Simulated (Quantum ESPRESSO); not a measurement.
# Angle-resolved view of monolayer T-HfS2, strain -2 %, part 2 of 4

How far below the vacuum do the levels of monolayer T-HfS2, strain -2 % lie, and where along the normal do they sit? Spin–orbit coupling is left out of the bands unless a step names it.

Quantum ESPRESSO 7.5; DFT, PBEsol, plane waves, ultrasoft GBRV pseudopotentials, scalar-relativistic.

So far, gap on the k-mesh (eV): step 2 (relaxing the atoms) 1.04.

### Step 3. Self-consistent run

The self-consistent run comes first.

The input, scf.in:

```
&control
  calculation = 'scf'
  prefix = 'pes'
  outdir = './tmp'
  pseudo_dir = './pp'
  tprnfor = .true.
/
&system
  ibrav = 0
  nat = 3
  ntyp = 2
  ecutwfc = 40.0
  ecutrho = 200.0
  occupations = 'smearing'
  nbnd = 20
  smearing = 'fd'
  degauss = 0.00147
/
&electrons
  conv_thr = 1.8e-08
  mixing_beta = 0.3
  electron_maxstep = 120
  mixing_mode = 'local-TF'
/
ATOMIC_SPECIES
S 32.0600 s_pbesol_v1.4.uspp.F.UPF
Hf 178.4900 hf_pbesol_v1.uspp.F.UPF
CELL_PARAMETERS angstrom
 3.566870820 0.000000000 0.000000000
 -1.783435410 3.088999300 0.000000000
 0.000000000 0.000000000 17.858804990
ATOMIC_POSITIONS crystal
S 0.333333330 0.666666670 0.581390940
Hf 0.000000000 0.000000000 0.500000000
S 0.666666670 0.333333330 0.418609060
K_POINTS automatic
12 12 1 0 0 0
```

Started as:

```sh
OMP_NUM_THREADS=1 mpirun -n 4 pw.x -nk 4 -in scf.in > scf.out
```

Log:

```text
[banner, memory and clock lines left out]
Program PWSCF v.7.5 starts

          URL

     Message from routine setup:
     using ibrav=0 with symmetry is DISCOURAGED, use correct ibrav instead

     G-vector sticks info

     bravais-lattice index     =            0
     lattice parameter (alat)  =       6.7404  a.u.
     unit-cell volume          =    1327.8658 (a.u.)^3
     number of atoms/cell      =            3
     number of atomic types    =            2
     number of electrons       =        24.00
     number of Kohn-Sham states=           20
     kinetic-energy cutoff     =      40.0000  Ry
     charge density cutoff     =     200.0000  Ry
     scf convergence threshold =      1.8E-08
     mixing beta               =       0.3000
     number of iterations used =            8  local-TF  mixing
     Exchange-correlation= SLA  PW   PSX  PSC
                           (   1   4  10   8   0   0   0)

     celldm(1)=   6.740409  celldm(2)=   0.000000  celldm(3)=   0.000000
     celldm(4)=   0.000000  celldm(5)=   0.000000  celldm(6)=   0.000000

     crystal axes: (cart. coord. in units of alat)
               a(1) = (   1.000000   0.000000   0.000000 )
               a(2) = (  -0.500000   0.866025   0.000000 )
               a(3) = (   0.000000   0.000000   5.006855 )

     reciprocal axes: (cart. coord. in units 2 pi/alat)
               b(1) = (  1.000000  0.577351 -0.000000 )
               b(2) = (  0.000000  1.154701  0.000000 )
               b(3) = (  0.000000 -0.000000  0.199726 )

     PseudoPot. # 1 for S  read from file:
     ./pp/s_pbesol_v1.4.uspp.F.UPF
     Pseudo is Ultrasoft + core correction, Zval =  6.0
     Generated by new atomic code, or converted to UPF format
     Using radial grid of  907 points,  6 beta functions with:
                l(1) =   0
                l(2) =   0
                l(3) =   1
                l(4) =   1
                l(5) =   2
                l(6) =   2
     Q(r) pseudized with  8 coefficients,  rinner =    1.300   1.300   1.300
                                                       1.300   1.300

     PseudoPot. # 2 for Hf read from file:
     ./pp/hf_pbesol_v1.uspp.F.UPF
     Pseudo is Ultrasoft + core correction, Zval = 12.0
     Generated by new atomic code, or converted to UPF format
     Using radial grid of  921 points,  8 beta functions with:
                l(1) =   0
                l(2) =   0
                l(3) =   0
                l(4) =   1
                l(5) =   1
                l(6) =   2
                l(7) =   2
                l(8) =   3
     Q(r) pseudized with  6 coefficients,  rinner =    1.200   1.200   1.200
                                                       1.200   1.200   1.200
                                                       1.200

     atomic species   valence    mass     pseudopotential
     S                 6.00    32.06000     S ( 1.00)
     Hf               12.00   178.49000     Hf( 1.00)

     12 Sym. Ops., with inversion, found

   Cartesian axes

     site n.     atom                  positions (alat units)
         1        S      tau(   1) = (  -0.0000000   0.5773500   2.9109401  )
         2        Hf     tau(   2) = (   0.0000000   0.0000000   2.5034275  )
         3        S      tau(   3) = (   0.5000000   0.2886750   2.0959149  )

     number of k points=    19  Fermi-Dirac smearing, width (Ry)=  0.0015
                       cart. coord. in units 2pi/alat
        k(    1) = (   0.0000000   0.0000000   0.0000000), wk =   0.0138889
        k(    2) = (   0.0000000   0.0962251   0.0000000), wk =   0.0833333
        k(    3) = (   0.0000000   0.1924502   0.0000000), wk =   0.0833333
        k(    4) = (   0.0000000   0.2886753   0.0000000), wk =   0.0833333
        k(    5) = (   0.0000000   0.3849004   0.0000000), wk =   0.0833333
        k(    6) = (   0.0000000   0.4811254   0.0000000), wk =   0.0833333
        k(    7) = (   0.0000000  -0.5773505   0.0000000), wk =   0.0416667
        k(    8) = (   0.0833333   0.1443376   0.0000000), wk =   0.0833333
        k(    9) = (   0.0833333   0.2405627   0.0000000), wk =   0.1666667
        k(   10) = (   0.0833333   0.3367878   0.0000000), wk =   0.1666667
        k(   11) = (   0.0833333   0.4330129   0.0000000), wk =   0.1666667
        k(   12) = (   0.0833333   0.5292380   0.0000000), wk =   0.1666667
        k(   13) = (   0.1666667   0.2886753   0.0000000), wk =   0.0833333
        k(   14) = (   0.1666667   0.3849004   0.0000000), wk =   0.1666667
        k(   15) = (   0.1666667   0.4811254   0.0000000), wk =   0.1666667
        k(   16) = (   0.1666667   0.5773505   0.0000000), wk =   0.0833333
        k(   17) = (   0.2500000   0.4330129   0.0000000), wk =   0.0833333
        k(   18) = (   0.2500000   0.5292380   0.0000000), wk =   0.1666667
        k(   19) = (   0.3333333   0.5773505   0.0000000), wk =   0.0277778

     Dense  grid:    63511 G-vectors     FFT dimensions: (  32,  32, 160)

     Smooth grid:    45453 G-vectors     FFT dimensions: (  27,  27, 135)

     Check: negative core charge=   -0.000015

     Initial potential from superposition of free atoms

     starting charge      21.9999, renormalised to      24.0000

     negative rho (up, down):  1.147E-01 0.000E+00
     Starting wfcs are   21 randomized atomic wfcs

     per-process dynamical memory:    57.7 Mb

     Self-consistent Calculation

     iteration #  1     ecut=    40.00 Ry     beta= 0.30
     Davidson diagonalization with overlap
     ethr =  1.00E-02,  avg # of iterations =  7.9

     negative rho (up, down):  1.079E-01 0.000E+00

     total energy              =    -207.22960134 Ry
     estimated scf accuracy    <       1.03110144 Ry

     iteration #  2     ecut=    40.00 Ry     beta= 0.30
     Davidson diagonalization with overlap
     ethr =  4.30E-03,  avg # of iterations =  1.0

     negative rho (up, down):  8.622E-02 0.000E+00

     total energy              =    -206.70817232 Ry
     estimated scf accuracy    <       0.70688211 Ry

     iteration #  3     ecut=    40.00 Ry     beta= 0.30
     Davidson diagonalization with overlap
     ethr =  2.95E-03,  avg # of iterations =  2.2

     negative rho (up, down):  9.040E-02 0.000E+00

     total energy              =    -206.91489424 Ry
     estimated scf accuracy    <       0.07673647 Ry

     iteration #  4     ecut=    40.00 Ry     beta= 0.30
     Davidson diagonalization with overlap
     ethr =  3.20E-04,  avg # of iterations =  5.5

     negative rho (up, down):  9.285E-02 0.000E+00

     total energy              =    -206.92771520 Ry
     estimated scf accuracy    <       0.03732035 Ry

[...]
Davidson diagonalization with overlap
     ethr =  7.91E-06,  avg # of iterations =  1.1

     negative rho (up, down):  1.117E-01 0.000E+00

     total energy              =    -206.90653116 Ry
     estimated scf accuracy    <       0.00038119 Ry

     iteration #  9     ecut=    40.00 Ry     beta= 0.30
     Davidson diagonalization with overlap
     ethr =  1.59E-06,  avg # of iterations =  2.9

     negative rho (up, down):  1.118E-01 0.000E+00

     total energy              =    -206.90655405 Ry
     estimated scf accuracy    <       0.00005424 Ry

     iteration # 10     ecut=    40.00 Ry     beta= 0.30
     Davidson diagonalization with overlap
     ethr =  2.26E-07,  avg # of iterations =  2.7

     negative rho (up, down):  1.118E-01 0.000E+00

     total energy              =    -206.90657696 Ry
     estimated scf accuracy    <       0.00002804 Ry

     iteration # 11     ecut=    40.00 Ry     beta= 0.30
     Davidson diagonalization with overlap
     ethr =  1.17E-07,  avg # of iterations =  3.4

     negative rho (up, down):  1.118E-01 0.000E+00

     total energy              =    -206.90661857 Ry
     estimated scf accuracy    <       0.00009605 Ry

     iteration # 12     ecut=    40.00 Ry     beta= 0.30
     Davidson diagonalization with overlap
     ethr =  1.17E-07,  avg # of iterations =  1.0

     negative rho (up, down):  1.117E-01 0.000E+00

     total energy              =    -206.90654173 Ry
     estimated scf accuracy    <       0.00010564 Ry

     iteration # 13     ecut=    40.00 Ry     beta= 0.30
     Davidson diagonalization with overlap
     ethr =  1.17E-07,  avg # of iterations =  3.7

     negative rho (up, down):  1.118E-01 0.000E+00

     total energy              =    -206.90657209 Ry
     estimated scf accuracy    <       0.00000680 Ry

     iteration # 14     ecut=    40.00 Ry     beta= 0.30
     Davidson diagonalization with overlap
     ethr =  2.83E-08,  avg # of iterations =  1.2

     negative rho (up, down):  1.118E-01 0.000E+00

     total energy              =    -206.90657237 Ry
     estimated scf accuracy    <       0.00000086 Ry

     iteration # 15     ecut=    40.00 Ry     beta= 0.30
     Davidson diagonalization with overlap
     ethr =  3.58E-09,  avg # of iterations =  2.9

     negative rho (up, down):  1.118E-01 0.000E+00

     total energy              =    -206.90657245 Ry
     estimated scf accuracy    <       0.00000012 Ry

     iteration # 16     ecut=    40.00 Ry     beta= 0.30
     Davidson diagonalization with overlap
     ethr =  5.12E-10,  avg # of iterations =  3.9

     negative rho (up, down):  1.118E-01 0.000E+00

     total energy              =    -206.90657251 Ry
     estimated scf accuracy    <       0.00000011 Ry

     iteration # 17     ecut=    40.00 Ry     beta= 0.30
     Davidson diagonalization with overlap
     ethr =  4.52E-10,  avg # of iterations =  2.0

     negative rho (up, down):  1.118E-01 0.000E+00

     End of self-consistent calculation

          k = 0.0000 0.0000 0.0000 (  5635 PWs)   bands (ev):

   -63.4873 -32.1919 -32.0652 -32.0651 -14.7673 -13.2872  -6.0536  -4.3912
    -4.3912  -2.7735  -1.6958  -1.6958   0.3000   0.3000   0.9789   3.2668
     3.7986   3.9960   4.0657   4.0657

          k = 0.0000 0.0962 0.0000 (  5671 PWs)   bands (ev):

   -63.4868 -32.1888 -32.0817 -32.0689 -14.6794 -13.2917  -5.9562  -4.6050
    -4.3467  -2.5736  -2.2515  -1.9172   0.3199   0.5759   1.1455   3.4192
     3.5561   3.9733   4.0212   4.2103

          k = 0.0000 0.1925 0.0000 (  5666 PWs)   bands (ev):

   -63.4852 -32.1799 -32.1262 -32.0788 -14.4321 -13.3029  -5.6925  -4.9687
    -4.2400  -3.3223  -2.3242  -2.3138   0.1239   1.1297   1.5314   3.1767
     3.8335   3.9868   4.3637   4.7746

          k = 0.0000 0.2887 0.0000 (  5658 PWs)   bands (ev):

   -63.4830 -32.1871 -32.1669 -32.0924 -14.0792 -13.3086  -5.5116  -5.1232
    -4.2926  -4.1470  -2.6427  -2.3631  -0.1916   1.6668   1.9283   3.3549
     4.1020   4.3957   4.9084   5.4618

          k = 0.0000 0.3849 0.0000 (  5676 PWs)   bands (ev):

   -63.4809 -32.2460 -32.1552 -32.1060 -13.7401 -13.2606  -5.9307  -5.1060
    -4.4325  -4.1420  -2.7762  -2.7226  -0.4512   2.1042   2.2941   4.0685
     4.3504   4.8879   5.2279   5.8207

          k = 0.0000 0.4811 0.0000 (  5694 PWs)   bands (ev):

   -63.4793 -32.2889 -32.1464 -32.1159 -13.5876 -13.0920  -6.4952  -5.0291
    -4.2008  -4.1964  -3.0631  -2.7828  -0.5985   2.4363   2.5942   4.4301
     4.5832   5.0834   5.0961   6.1558

          k = 0.0000-0.5774 0.0000 (  5698 PWs)   bands (ev):

   -63.4787 -32.3045 -32.1431 -32.1194 -13.5633 -12.9876  -6.7255  -4.9168
    -4.2260  -4.2159  -3.1267  -2.7711  -0.6477   2.5741   2.7028   4.3945
     4.6233   4.6753   5.9641   6.5501

          k = 0.0833 0.1443 0.0000 (  5667 PWs)   bands (ev):

   -63.4857 -32.1827 -32.1113 -32.0765 -14.5115 -13.2998  -5.7718  -4.8733
    -4.2876  -2.9447  -2.3588  -2.3311   0.5657   0.5659   1.5017   3.3116
     3.6593   3.8673   4.2471   4.6349

          k = 0.0833 0.2406 0.0000 (  5665 PWs)   bands (ev):

[...]
3.7204   4.1885   4.7389   5.2332

          k = 0.0833 0.3368 0.0000 (  5676 PWs)   bands (ev):

[...]
4.0887   4.8234   5.3558   5.8757

          k = 0.0833 0.4330 0.0000 (  5668 PWs)   bands (ev):

[...]
4.7930   5.1179   5.6644   5.7480

          k = 0.0833 0.5292 0.0000 (  5688 PWs)   bands (ev):

[...]
4.7738   4.9898   5.7681   6.7632

          k = 0.1667 0.2887 0.0000 (  5661 PWs)   bands (ev):

[...]
3.9640   4.7203   5.3245   5.7853

          k = 0.1667 0.3849 0.0000 (  5657 PWs)   bands (ev):

[...]
4.7132   5.4209   5.8934   6.2597

          k = 0.1667 0.4811 0.0000 (  5680 PWs)   bands (ev):

[...]
5.2006   5.5289   6.0549   6.4163

          k = 0.1667 0.5774 0.0000 (  5680 PWs)   bands (ev):

   -63.4782 -32.2839 -32.1577 -32.1404 -13.4180 -13.0445  -6.3804  -5.1602
    -4.2707  -4.0687  -3.7456  -3.2007   0.2720   2.2977   2.3239   3.9585
     4.9190   5.6212   6.1066   7.2879

          k = 0.2500 0.4330 0.0000 (  5663 PWs)   bands (ev):

   -63.4787 -32.2586 -32.1669 -32.1428 -13.2928 -13.2878  -5.8838  -5.3303
    -4.5102  -3.9950  -3.9728  -3.0411   0.8868   1.3153   2.5741   3.6230
     5.2467   6.0574   6.2326   6.4505

          k = 0.2500 0.5292 0.0000 (  5681 PWs)   bands (ev):

   -63.4780 -32.2606 -32.1911 -32.1389 -13.2834 -13.1285  -5.9779  -5.3058
    -4.8200  -3.9324  -3.8028  -3.3459   0.8611   1.7638   2.3064   3.8490
     4.9280   6.1887   6.5331   7.0990

          k = 0.3333 0.5774 0.0000 (  5661 PWs)   bands (ev):

   -63.4777 -32.2307 -32.2307 -32.1373 -13.1763 -13.1763  -5.6208  -5.3535
    -5.3535  -3.7207  -3.7207  -3.6280   1.1165   1.9072   1.9072   4.3165
     4.3165   6.2530   7.3323   7.5979

     the Fermi energy is    -1.1378 ev

!    total energy              =    -206.90657253 Ry
     estimated scf accuracy    <          1.2E-09 Ry
     smearing contrib. (-TS)   =      -0.00000000 Ry
     internal energy E=F+TS    =    -206.90657253 Ry

     The total energy is F=E-TS. E is the sum of the following terms:
     one-electron contribution =    -644.47282068 Ry
     hartree contribution      =     322.27012180 Ry
     xc contribution           =     -92.05723480 Ry
     ewald contribution        =     207.35336114 Ry

     convergence has been achieved in  17 iterations

     negative rho (up, down):  1.118E-01 0.000E+00

     Forces acting on atoms (cartesian axes, Ry/au):

     atom    1 type  1   force =     0.00000000   -0.00000000    0.00200206
     atom    2 type  2   force =     0.00000000    0.00000000    0.00000000
     atom    3 type  1   force =     0.00000000   -0.00000000   -0.00200206

     Total force =     0.002831     Total SCF correction =     0.000055

     XML data file, charge density, pseudopotentials, collected wavefunctions

                                        0.00s GPU  (     351 calls)
```

The job ended after 25 s (4 MPI ranks of Arm Neoverse V2, shared host; 1.7 min of CPU time).

This step gave:

- free energy: -2815.1073 eV
- Fermi energy: -1.138 eV
- gap on the k-mesh: 1.048 eV

### Step 4. Planar potential and vacuum level

pp.x writes the bare plus Hartree potential and average.x takes its planar mean, whose flat part in the vacuum is the vacuum level.

The input, pp.in:

```
&inputpp
  prefix = 'pes'
  outdir = './tmp'
  filplot = 'v.dat'
  plot_num = 11
/
```

The input, average.in:

```
1
v.dat
1.0
400
3
3.779
```

Started as:

```sh
OMP_NUM_THREADS=1 pp.x -in pp.in > pp.out
OMP_NUM_THREADS=1 average.x < average.in > average.out
```

Log:

```text
[banner, memory and clock lines left out]
Program POST-PROC v.7.5 starts

          URL

     ./tmp/pes.save/

     IMPORTANT: XC functional enforced from input :
     Exchange-correlation= PBESOL
                           (   1   4  10   8   0   0   0)
     Any further DFT definition will be discarded
     Please, verify this is what you really want

     G-vector sticks info

     Check: negative core charge=   -0.000015

     negative rho (up, down):  1.118E-01 0.000E+00

     Calling punch_plot, plot_num =  11
     Writing data to file  v.dat
     Message from routine chdens:
     namelist plot not found or invalid, exiting
```

Elapsed: 2 s, on 1 MPI rank.

Numbers from this step:

```
ionisation potential, upper face                                    : 6.269 eV
upper vacuum level less the lowest empty level (Kohn–Sham affinity) : 5.221 eV
ionisation potential, lower face                                    : 6.269 eV
```

From the valence-band maximum. The planar mean, electrostatic potential by z:

```
z (Å)  planar mean, electrostatic potential (eV)
  0.0                                       6.27
  0.5                                       6.27
  1.0                                       6.27
  1.5                                       6.27
  2.0                                       6.27
  2.5                                       6.27
  3.0                                       6.27
  3.5                                       6.27
  4.0                                       6.27
  4.5                                       6.27
  5.0                                       6.25
  5.5                                       6.19
  6.0                                       5.89
  6.5                                       4.38
  7.0                                      -2.34
  7.5                                      -9.87
  8.0                                      -6.36
  8.5                                      -5.52
  9.0                                      -5.03
  9.5                                      -5.41
 10.0                                      -7.73
 10.5                                      -8.92
 11.0                                      0.487
 11.5                                       5.07
 12.0                                       6.03
 12.5                                       6.22
 13.0                                       6.26
 13.5                                       6.27
 14.0                                       6.27
 14.5                                       6.27
 15.0                                       6.27
 15.5                                       6.27
 16.0                                       6.27
 16.5                                       6.27
 17.0                                       6.27
 17.5                                       6.27
```

[end of part 2 of 4]

[Logs are printed without paths, hosts, clocks, repeated set-up lines and the standing remarks that a program may print on its own settings, such as how far it seeks lower states.]

[Hosts, paths, dates, database ids (printed as entryN), source tags and the programs' standing remarks are cut or masked in the printed files.]

[Maps of the electrostatic potential energy from the unnamed code leave out the sawtooth potential of an applied field or a dipole correction, so their vacuum need not be flat; work functions include it.]
